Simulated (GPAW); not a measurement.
**GaAs (P6_3mc): G0W0 on several meshes in GPAW**

Aim: the GW shift of GaAs (P6_3mc) against the k mesh.

Calculated with GPAW 26.7.0; LDA and many-body steps on it, plane waves.

### 1. Starting point

Symmetry: P6_3mc, No. 186, hexagonal system. The conventional cell has a = 3.994 Å, b = 3.994 Å, c = 6.586 Å, α = 90.00°, β = 90.00°, γ = 120.00°. Nearest to Ga lie 4 As at 2.45 to 2.46 Å. As has 4 Ga at 2.45 to 2.46 Å nearest. Farther neighbours are not listed.

Structure file:

```xyz
4
Lattice="3.9936 0.0000 0.0000 -1.9968 3.4586 0.0000 0.0000 0.0000 6.5861" Properties=species:S:1:pos:R:3 pbc="T T T"
Ga    0.0000    2.3057    6.5861
Ga    1.9968    1.1529    3.2931
As    0.0000    2.3057    2.4633
As    1.9968    1.1529    5.7564
```

The cell and positions are those that the Materials Project relaxed with its own functionals (PBE, PBE+U or r2SCAN), kept fixed. This is not the form that GaAs usually takes at ambient conditions.

### 2. Empty states on the mesh, 3×3×2 mesh, 428 bands

This step: GPAW 26.7.0; DFT, LDA, plane waves, PAW.

The sums over transitions need many empty states on a uniform mesh; this step solves for them.

File run.py:

```python
import json
import numpy as np
from gpaw.mpi import world
from gpaw import GPAW

calc = GPAW('gs.gpw').fixed_density(kpts={'size': (3, 3, 2), 'gamma': True},
    parallel={'domain': 1, 'band': 1},
    txt='nscf.txt')
calc.diagonalize_full_hamiltonian(nbands=428)
calc.write('full.gpw', mode='all')
res = {}
kpts = calc.get_ibz_k_points()
res['kpts'] = kpts
res['eigenvalues'] = [calc.get_eigenvalues(kpt=k) for k in range(len(kpts))]
res['n_electrons'] = calc.get_number_of_electrons()

if world.rank == 0:
    with open('result.json', 'w') as f:
        json.dump(res, f, default=lambda x: x.tolist())
```

The run is started by

```console
> mpirun -n 4 gpaw python run.py
```

Numbers of over 12 decimals in the logs are rounded to 6 here.

What it wrote:

```text
Diagonalizing LCAO Hamiltonian
Converting LCAO to pw mode
convergence criteria:
- Maximum integral of absolute [eigenst]ate change: 4e-08 eV^2 / valence electron
maximum number of iterations: 100

SCF iterations
|iter     |     time |      energy | eigst |  dens |
|iter:   1|  |             | +0.29 |       |
|iter:   2|  |             | -1.47 |       |
|iter:   3|  |             | -3.07 |       |
|iter:   4|  |             | -4.18 |       |
|iter:   5|  |             | -5.43 |       |
|iter:   6|  |             | -6.39 |       |
|iter:   7|  |             | -7.50c|       |
SCF steps: 7
  __  _  _
 | _ |_)|_||  |
 |__||  | ||/\| - 26.7.0

Input parameters:
  mode=PW(ecut=450.000000),
  convergence={'density': 1e-06, 'bands': -3},
  gpts=array([20, 20, 35]),
  kpts=MonkhorstPack(size=(3, 3, 2), gamma=True),
  maxiter=100,
  nbands=16,
  occupations=Occupations(name='fermi-dirac', width=0.001, fixmagmom=False),
  parallel={'domain': 1, 'band': 1},
  xc=XC(name='LDA')
Matrix size: 1967x1967
# Writing to full.gpw (mode='all')
  [... matrices ...]

timing:  # [seconds]
  Total: 19.406  # ━━━━━━━━━━━━━━━━━━━━━━━━━━━━━━━━━━━━━━━━━━━━━━━━━━━━━━━━━━
```

Run time: 23 s. Hardware: 4 MPI ranks of Arm Neoverse V1, shared host; peak memory 1.6 GiB.

Numbers from this step:

* gap: 0.3115 eV
* k of the valence top: 0, 0, 0
* k of the conduction bottom: 0, 0, 0
* least direct gap: 0.3115 eV
* k points computed: 6
* lowest point of the top converged band, above the valence top: 150.2997 eV

On this mesh the gap is 0.312 eV.

### 3. 3×3×2

G0W0 replaces the xc potential by the self-energy, built once from these orbitals. Only a window of levels is corrected, while the sums run over the empty bands that the input names.

This step: G0W0 on LDA, plane waves, PAW.

File run.py:

```python
import json
import numpy as np
from gpaw.mpi import world
from gpaw.response.g0w0 import G0W0

gw = G0W0('full.gpw',
    filename='gw',
    kpts=[0],
    bands=(6, 10),
    ecut=48,
    nbands=68,
    integrate_gamma='WS',
    ppa=True)
gw.calculate()
res = {mode: {k: v for k, v in r.items() if k != 'sigma_eskwn'}
       for mode, r in gw.all_results.items()}

if world.rank == 0:
    with open('result.json', 'w') as f:
        json.dump(res, f, default=lambda x: x.tolist())
```

The run is started by

```console
> mpirun -n 4 gpaw python run.py
```

What it wrote:

```text
Using integrator: PointIntegrator
FrequencyGridDescriptor(from 0.000+0.000j to 0.000+27.211j eV, 2 points)
Nonperiodic BCs:  [False False False]
Using integrator: PointIntegrator
FrequencyGridDescriptor(from 0.000+0.000j to 0.000+27.211j eV, 2 points)
Nonperiodic BCs:  [False False False]
  ___  _ _ _
 |   || | | |
 | | || | | |
 |__ ||_____|
 |___|

BZ k-points: Symmetries present (total): 6

  [... matrices ...]
18 k-points: 3 x 3 x 2 Monkhorst-Pack grid + [0.000000,0.000000,1/4]
6 k-points in the irreducible part of the Brillouin zone
       k-points in crystal coordinates                weights
   0:     0.00000000    0.00000000    0.00000000          1/18
   1:     0.00000000    0.00000000    0.50000000          1/18
   2:     0.33333333    0.00000000    0.00000000          6/18
   3:     0.33333333    0.00000000    0.50000000          6/18
   4:     0.33333333    0.33333333    0.00000000          2/18
   5:     0.33333333    0.33333333    0.50000000          2/18

Distributing spins, k-points and bands (1 x 1 x 4) over 4 processes
Number of blocks: 1

Quasi particle states:
k-points (IBZ indices): [0]
Band range: (6, 10)
  [... matrices ...]
Computational parameters:
Plane wave cut-off: 48 eV
Number of bands: 68
Coulomb cutoff: None
Broadening: 0.1 eV

fxc modes: GW
Kernel: RPA
Using Godby-Needs plasmon-pole approximation:
  Fitting energy: i*E0, E0 = 1.000 Hartree
Summing all q:

Calculating screened Coulomb potential
No Coulomb truncation
FrequencyGridDescriptor(from 0.000+0.000j to 0.000+27.211j eV, 2 points)
Removing empty qpoint cache files...

Calculating chi0 body with:
    Ground state adapter containing:
    Number of spins: 1
    Number of kpoints: 18
    Number of irreducible kpoints: 6
    Number of completely occupied states: 8
    Number of partially occupied states: 8
    Occupied states memory: 1.708984375 M / cpu

    Linear response parametrization:
    q_c: [0.0, 0.0, 0.0]
    Number of frequency points: 2
    Planewave cutoff: 48.0
    Number of bands: 68
    Number of planewaves: 67
    Broadening (eta): 1e-06
    comm.size: 4
    kncomm.size: 4
    blockcomm.size: 1

    Memory estimate of potentially large arrays:
        chi0_wGG: 0.136993 M / cpu
Integrating chi0 body.

Symmetries of q_c:
    Direct symmetries (Uq -> q): 6
    Indirect symmetries (TUq -> q): 6
In total 12 allowed symmetries.

  [... matrices ...]
6 groups of equivalent kpoints. 66.666667% reduction.

Integral kind: response function
Integrating chi0 head and wings.

Symmetries of q_c:
    Direct symmetries (Uq -> q): 6
    Indirect symmetries (TUq -> q): 6
In total 12 allowed symmetries.

  [... matrices ...]
6 groups of equivalent kpoints. 66.666667% reduction.

Integral kind: response function wings

Calculating chi0 body with:
    Ground state adapter containing:
    Number of spins: 1
    Number of kpoints: 18
    Number of irreducible kpoints: 6
    Number of completely occupied states: 8
    Number of partially occupied states: 8
    Occupied states memory: 1.708984375 M / cpu

[... the further q-points ...]

Results:
f:      Occupation numbers
eps:     KS-eigenvalues [eV]
vxc:     KS vxc [eV]
exx:     Exact exchange [eV]
sigma:   Self-energies [eV]
dsigma:  Self-energy derivatives
Z:       Renormalization factors
qp:      QP-energies [eV]

k-point 0 (0): (0.000, 0.000, 0.000)                GW
band       f     eps     vxc     exx   sigma  dsigma       Z      qp
                                                                   GW
   6   1.000   4.644 -15.253 -16.772   1.914  -0.263   0.792   4.957
   7   1.000   4.644 -15.253 -16.772   1.914  -0.263   0.792   4.957
   8   0.000   4.956 -16.677 -11.890  -2.982  -0.254   0.797   6.394
   9   0.000   5.239 -13.847  -9.165  -3.367  -0.254   0.798   6.288
```

It took 6.9 s on 4 MPI ranks; peak memory 0.99 GiB.

This step gave:

| Property | Result |
| --- | --- |
| G0W0 gap on the points computed | 1.331 eV |
| least direct G0W0 gap on the computed points | 1.331 eV |
| Z at the valence top | 0.7917 |
| Z at the conduction bottom | 0.7976 |
| starting gap on the mesh | 0.3115 eV |
| k of the valence top | 0, 0, 0 |
| k of the conduction bottom | 0, 0, 0 |

The gap on the mesh goes from 0.31 eV to 1.33 eV, a correction of +1.02 eV.

### 4. Empty states on the mesh, 6×6×4 mesh, 78 bands

This step: DFT, LDA, plane waves, PAW.

File run.py:

```python
import json
import numpy as np
from gpaw.mpi import world
from gpaw import GPAW

calc = GPAW('gs.gpw').fixed_density(kpts={'size': (6, 6, 4), 'gamma': True},
    nbands=91,
    convergence={'bands': 78},
    txt='nscf.txt')
calc.write('full.gpw', mode='all')
res = {}
kpts = calc.get_ibz_k_points()
res['kpts'] = kpts
res['eigenvalues'] = [calc.get_eigenvalues(kpt=k) for k in range(len(kpts))]
res['n_electrons'] = calc.get_number_of_electrons()

if world.rank == 0:
    with open('result.json', 'w') as f:
        json.dump(res, f, default=lambda x: x.tolist())
```

The run is started by

```console
> mpirun -n 4 gpaw python run.py
```

What it wrote:

```text
Diagonalizing LCAO Hamiltonian
Converting LCAO to pw mode
convergence criteria:
- Maximum integral of absolute [eigenst]ate change: 4e-08 eV^2 / valence electron
maximum number of iterations: 100

SCF iterations
|iter     |     time |      energy | eigst |  dens |
|iter:   1|  |             | +4.05 |       |
|iter:   2|  |             | +2.79 |       |
|iter:   3|  |             | +1.64 |       |
[...]
|iter:  10|  |             | -6.05 |       |
|iter:  11|  |             | -6.85 |       |
|iter:  12|  |             | -7.49c|       |
SCF steps: 12
  __  _  _
 | _ |_)|_||  |
 |__||  | ||/\| - 26.7.0

Input parameters:
  mode=PW(ecut=450.000000),
  convergence={'bands': 78},
  gpts=array([20, 20, 35]),
  kpts=MonkhorstPack(size=(6, 6, 4), gamma=True),
  maxiter=100,
  nbands=91,
  occupations=Occupations(name='fermi-dirac', width=0.001, fixmagmom=False),
  parallel={},
  xc=XC(name='LDA')
# Writing to full.gpw (mode='all')
  [... matrices ...]

timing:  # [seconds]
  Total: 0.057  # ━━━━━━━━━━━━━━━━━━━━━━━━━━━━━━━━━━━━━━━━━━━━━━━━━━━━━━━━━━━
```

It took 24 s on 4 MPI ranks; peak memory 0.76 GiB.

This step gave:

- gap: 0.3115 eV
- k of the valence top: 0, 0, 0
- k of the conduction bottom: 0, 0, 0
- least direct gap: 0.3115 eV
- k points computed: 24
- lowest point of the top converged band, above the valence top: 39.46 eV

On this mesh the gap is 0.312 eV.

### 5. 6×6×4

This step: G0W0 on LDA, plane waves, PAW.

File run.py:

```python
import json
import numpy as np
from gpaw.mpi import world
from gpaw.response.g0w0 import G0W0

gw = G0W0('full.gpw',
    filename='gw',
    kpts=[0],
    bands=(6, 10),
    ecut=48,
    nbands=68,
    integrate_gamma='WS',
    ppa=True)
gw.calculate()
res = {mode: {k: v for k, v in r.items() if k != 'sigma_eskwn'}
       for mode, r in gw.all_results.items()}

if world.rank == 0:
    with open('result.json', 'w') as f:
        json.dump(res, f, default=lambda x: x.tolist())
```

The run is started by

```console
> mpirun -n 4 gpaw python run.py
```

What it wrote:

```text
Using integrator: PointIntegrator
FrequencyGridDescriptor(from 0.000+0.000j to 0.000+27.211j eV, 2 points)
Nonperiodic BCs:  [False False False]
Using integrator: PointIntegrator
FrequencyGridDescriptor(from 0.000+0.000j to 0.000+27.211j eV, 2 points)
Nonperiodic BCs:  [False False False]
  ___  _ _ _
 |   || | | |
 | | || | | |
 |__ ||_____|
 |___|

BZ k-points: Symmetries present (total): 6

  [... matrices ...]
144 k-points: 6 x 6 x 4 Monkhorst-Pack grid + [1/12,1/12,1/8]
24 k-points in the irreducible part of the Brillouin zone
       k-points in crystal coordinates                weights
   0:     0.00000000    0.00000000    0.00000000          1/144
   1:     0.00000000    0.00000000    0.25000000          2/144
   2:     0.00000000    0.00000000    0.50000000          1/144
[...]
9:     0.33333333   -0.16666667    0.50000000          6/144
          ...
  23:     0.50000000    0.50000000    0.50000000          3/144

Distributing spins, k-points and bands (1 x 1 x 4) over 4 processes
Number of blocks: 1

Quasi particle states:
k-points (IBZ indices): [0]
Band range: (6, 10)
  [... matrices ...]
Computational parameters:
Plane wave cut-off: 48 eV
Number of bands: 68
Coulomb cutoff: None
Broadening: 0.1 eV

fxc modes: GW
Kernel: RPA
Using Godby-Needs plasmon-pole approximation:
  Fitting energy: i*E0, E0 = 1.000 Hartree
Summing all q:

Calculating screened Coulomb potential
No Coulomb truncation
FrequencyGridDescriptor(from 0.000+0.000j to 0.000+27.211j eV, 2 points)
Removing empty qpoint cache files...

Calculating chi0 body with:
    Ground state adapter containing:
    Number of spins: 1
    Number of kpoints: 144
    Number of irreducible kpoints: 24
    Number of completely occupied states: 8
    Number of partially occupied states: 8
    Occupied states memory: 1.708984375 M / cpu

    Linear response parametrization:
    q_c: [1.3877787807814457e-17, 1.3877787807814457e-17, 0.0]
    Number of frequency points: 2
    Planewave cutoff: 48.0
    Number of bands: 68
    Number of planewaves: 67
    Broadening (eta): 1e-06
    comm.size: 4
    kncomm.size: 4
    blockcomm.size: 1

    Memory estimate of potentially large arrays:
        chi0_wGG: 0.136993 M / cpu
Integrating chi0 body.

Symmetries of q_c:
    Direct symmetries (Uq -> q): 6
    Indirect symmetries (TUq -> q): 6
In total 12 allowed symmetries.

  [... matrices ...]
24 groups of equivalent kpoints. 83.333333% reduction.

Integral kind: response function
Integrating chi0 head and wings.

Symmetries of q_c:
    Direct symmetries (Uq -> q): 6
    Indirect symmetries (TUq -> q): 6
In total 12 allowed symmetries.

  [... matrices ...]
24 groups of equivalent kpoints. 83.333333% reduction.

Integral kind: response function wings

Calculating chi0 body with:
    Ground state adapter containing:
    Number of spins: 1
    Number of kpoints: 144
    Number of irreducible kpoints: 24
    Number of completely occupied states: 8
    Number of partially occupied states: 8
[... the further q-points ...]

Results:
f:      Occupation numbers
eps:     KS-eigenvalues [eV]
vxc:     KS vxc [eV]
exx:     Exact exchange [eV]
sigma:   Self-energies [eV]
dsigma:  Self-energy derivatives
Z:       Renormalization factors
qp:      QP-energies [eV]

k-point 0 (0): (0.000, 0.000, 0.000)                GW
band       f     eps     vxc     exx   sigma  dsigma       Z      qp
                                                                   GW
   6   1.000   4.644 -15.253 -16.259   1.451  -0.271   0.787   4.995
   7   1.000   4.644 -15.253 -16.259   1.451  -0.271   0.787   4.995
   8   0.000   4.956 -16.677 -12.539  -2.359  -0.258   0.795   6.370
   9   0.000   5.239 -13.847  -9.762  -2.840  -0.258   0.795   6.229
```

Elapsed: 68 s, on 4 MPI ranks; peak memory 1 GiB; 4.5 min of CPU time.

Numbers from this step:

```
G0W0 gap on the points computed              : 1.234 eV
least direct G0W0 gap on the computed points : 1.234 eV
Z at the valence top                         : 0.7867
Z at the conduction bottom                   : 0.7949
starting gap on the mesh                     : 0.3115 eV
k of the valence top                         : 0, 0, 0
k of the conduction bottom                   : 0, 0, 0
```

Against G0W0 in GPAW (3×3×2 mesh, 68 bands, screening to 48 eV, Godby-Needs plasmon pole), the gap moves by −0.096 eV.

### 6. The runs together

Times are wall times on 4 MPI ranks of Arm Neoverse V1, shared host, good to a factor of about two.

```tsv
run	mesh	bands	screening cutoff (eV)	DFT gap (eV)	gap on the mesh (eV)	direct (eV)	time
3×3×2	3×3×2	68	48	0.312	1.331	1.331	6.9 s
6×6×4	6×6×4	68	48	0.312	1.234	1.234	68 s
```

### 7. What came out

| Quantity | Value |
| --- | --- |
| 3×3×2 | 1.331 eV |
| 6×6×4 | 1.234 eV |
| known limits | not at the basis limit; no spin-orbit coupling; coarse k mesh |

**Reading.** 6×6×4: −0.096 eV against 3×3×2. Bands and cutoff are finite, so the gap is not at the basis limit. The miss can reach some tenths of an eV and take either sign; the mesh is an error of its own. These stock PAW sets were not made for GW; the filled d or f shell of As and Ga lies in the frozen core, which bears on start and correction. In the G0W0 runs levels were corrected at 1 k point alone, so a gap called «on the mesh» is the least over those, and an edge elsewhere would be missed. The 3×3×2 mesh is coarse for this cell, which bears on the long-range parts of exchange and screening. The many-body steps are scalar-relativistic: spin-orbit coupling is not in them.

[Paths, hosts, dates, memory and timing lines, banners, echoed tables and standing remarks are left out of the program output.]

[Logs are printed without paths, hosts, clocks, repeated set-up lines and the standing remarks that a program may print on its own settings, such as how far it seeks lower states.]

[Runs of the session that timed out or met a known fault of the program may be left out.]

[Hosts, paths, dates, database ids (printed as entryN), source tags and the programs' standing remarks are cut or masked in the printed files.]
